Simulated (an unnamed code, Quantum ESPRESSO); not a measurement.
**LiAl3 (Pm-3m): faulty phonon inputs**

Aim: a sound run on LiAl3 (Pm-3m), then inputs with one fault each.

Method: DFT LDA, scalar-relativistic, plane waves, JTH PAW pseudopotentials, in Quantum ESPRESSO 7.5.

This is a report of a sequence of runs, with most program output left out.

## 1. Starting point

It takes space group Pm-3m (No. 221, cubic). Conventional cell: a = 3.961 Å, b = 3.961 Å, c = 3.961 Å, α = 90.00°, β = 90.00°, γ = 90.00°. Nearest to Li lie 12 Al at 2.80 Å. Nearest to Al lie 8 Al at 2.80 Å and 4 Li at 2.80 Å. Farther neighbours are not listed.

## 2. Ground state

The response is built on this ground state, so it is converged far tighter than an energy would need. Occupations are smeared.

Input file scf.in:

```
 &control
    calculation='scf',
    prefix='x',
    outdir='./tmp',
    pseudo_dir='./pseudo',
    tprnfor=.true.,
    tstress=.true.,
 /
 &system
    ibrav=0,
    nat=4,
    ntyp=2,
    ecutwfc=50.0,
    ecutrho=250.0,
    occupations='smearing',
    smearing='mv',
    degauss=0.02,
 /
 &electrons
    conv_thr=1.0d-12,
    mixing_beta=0.7,
    electron_maxstep=100,
 /
ATOMIC_SPECIES
 Li      6.9400  Li.upf
 Al     26.9815  Al.upf
CELL_PARAMETERS angstrom
     3.960654147    0.000000000    0.000000000
     0.000000000    3.960654147    0.000000000
     0.000000000    0.000000000    3.960654147
ATOMIC_POSITIONS crystal
 Li     0.000000000   0.000000000   0.000000000
 Al     0.500000000   0.500000000   0.000000000
 Al     0.500000000   0.000000000   0.500000000
 Al     0.000000000   0.500000000   0.500000000
K_POINTS automatic
 8 8 8 0 0 0
```

Launch:

```console
OMP_NUM_THREADS=1 mpirun -n 4 pw.x -nk 4 -in scf.in > scf.out
```

Run time: 5.5 s. Hardware: 4 MPI ranks of Arm Neoverse V1, shared host; 20 s of CPU time.

Read from the output:

- volume per atom: 15.53 Å³
- pressure: -0.01 GPa
- gap on the k-mesh: 0 eV

The cell stands at -0.01 GPa, close enough for phonons.

## 3. Zone-centre response

At q = 0 one unit cell holds all displacements; symmetry groups them into irreducible representations that are solved one by one. With smeared occupations no response to a homogeneous field can be asked.

Input file ph.in:

```
phonons
 &inputph
    prefix='x',
    outdir='./tmp',
    fildyn='g.dyn',
    tr2_ph=1.0d-18,
    alpha_mix(1)=0.4,
    nmix_ph=8,
 /
0.000000000 0.000000000 0.000000000
```

Launch:

```console
OMP_NUM_THREADS=1 mpirun -n 4 ph.x -nk 4 -in ph.in > ph.out
```

Elapsed: 1.8 min, on 4 MPI ranks; 7.2 min of CPU time.

Read from the output:

```
largest acoustic frequency at the zone centre before the sum rule : 3.42 cm⁻¹
highest optical zone-centre mode (no LO-TO term)                  : 365.9 cm⁻¹
lowest optical zone-centre mode                                   : 216.6 cm⁻¹
```

The acoustic modes at Γ come out as far as 3.4 cm⁻¹ from zero, where they should vanish, a small numerical error.

## 4. Ground state: an atom off its rest

A fault is put into the input on purpose.

Edit scf.in of step 2 so:

```diff
@@ -19,5 +19,5 @@
  &electrons
-    conv_thr=1.0d-12,
+    conv_thr=1.0d-10,
     mixing_beta=0.7,
-    electron_maxstep=100,
+    electron_maxstep=60,
  /
@@ -31,3 +31,3 @@
 ATOMIC_POSITIONS crystal
- Li     0.000000000   0.000000000   0.000000000
+ Li     0.037872532   0.012624177   0.000000000
  Al     0.500000000   0.500000000   0.000000000
```

Launch:

```console
OMP_NUM_THREADS=1 mpirun -n 4 pw.x -nk 4 -in scf.in > scf.out
```

The job ended after 20 s (4 MPI ranks; 79 s of CPU time).

The run ended normally, but on settings that are not sound.

The fault: an atom off its rest; the pressure is 0.1960 GPa against -0.01 GPa in the sound run.

Away from a minimum forces act and symmetry drops; the atoms have to be relaxed first.

## 5. Zone-centre response: an atom off its rest

The response is run on the faulty ground state of the step before.

It starts from a fresh copy of the ground state of step 4.

Input file ph.in:

```
phonons
 &inputph
    prefix='x',
    outdir='./tmp',
    fildyn='b.dyn',
    tr2_ph=1.0d-18,
    alpha_mix(1)=0.4,
    nmix_ph=8,
    niter_ph=50,
 /
0.000000000 0.000000000 0.000000000
```

Launch:

```console
OMP_NUM_THREADS=1 mpirun -n 4 ph.x -nk 4 -in ph.in > ph.out
```

The job ended after 4 min (4 MPI ranks).

The run was cut off at its time limit.

The fault: an atom off its rest.

Away from a minimum forces act and symmetry drops; the atoms have to be relaxed first.

## 6. Summary of results

| Property | Result |
| --- | --- |
| An atom off its rest (pw.x) | ran to the end; the pressure is 0.1960 GPa against -0.01 GPa in the sound run |
| An atom off its rest (ph.x) | cut off at the time limit |

In words: With an atom off its rest the run met its time limit without a result.

[Host names and launcher messages were left out of these logs when they were recorded.]

[Logs are printed without paths, hosts, clocks, repeated set-up lines and the standing remarks that a program may print on its own settings, such as how far it seeks lower states.]

[Hosts, paths, dates, database ids (printed as entryN), source tags and the programs' standing remarks are cut or masked in the printed files.]
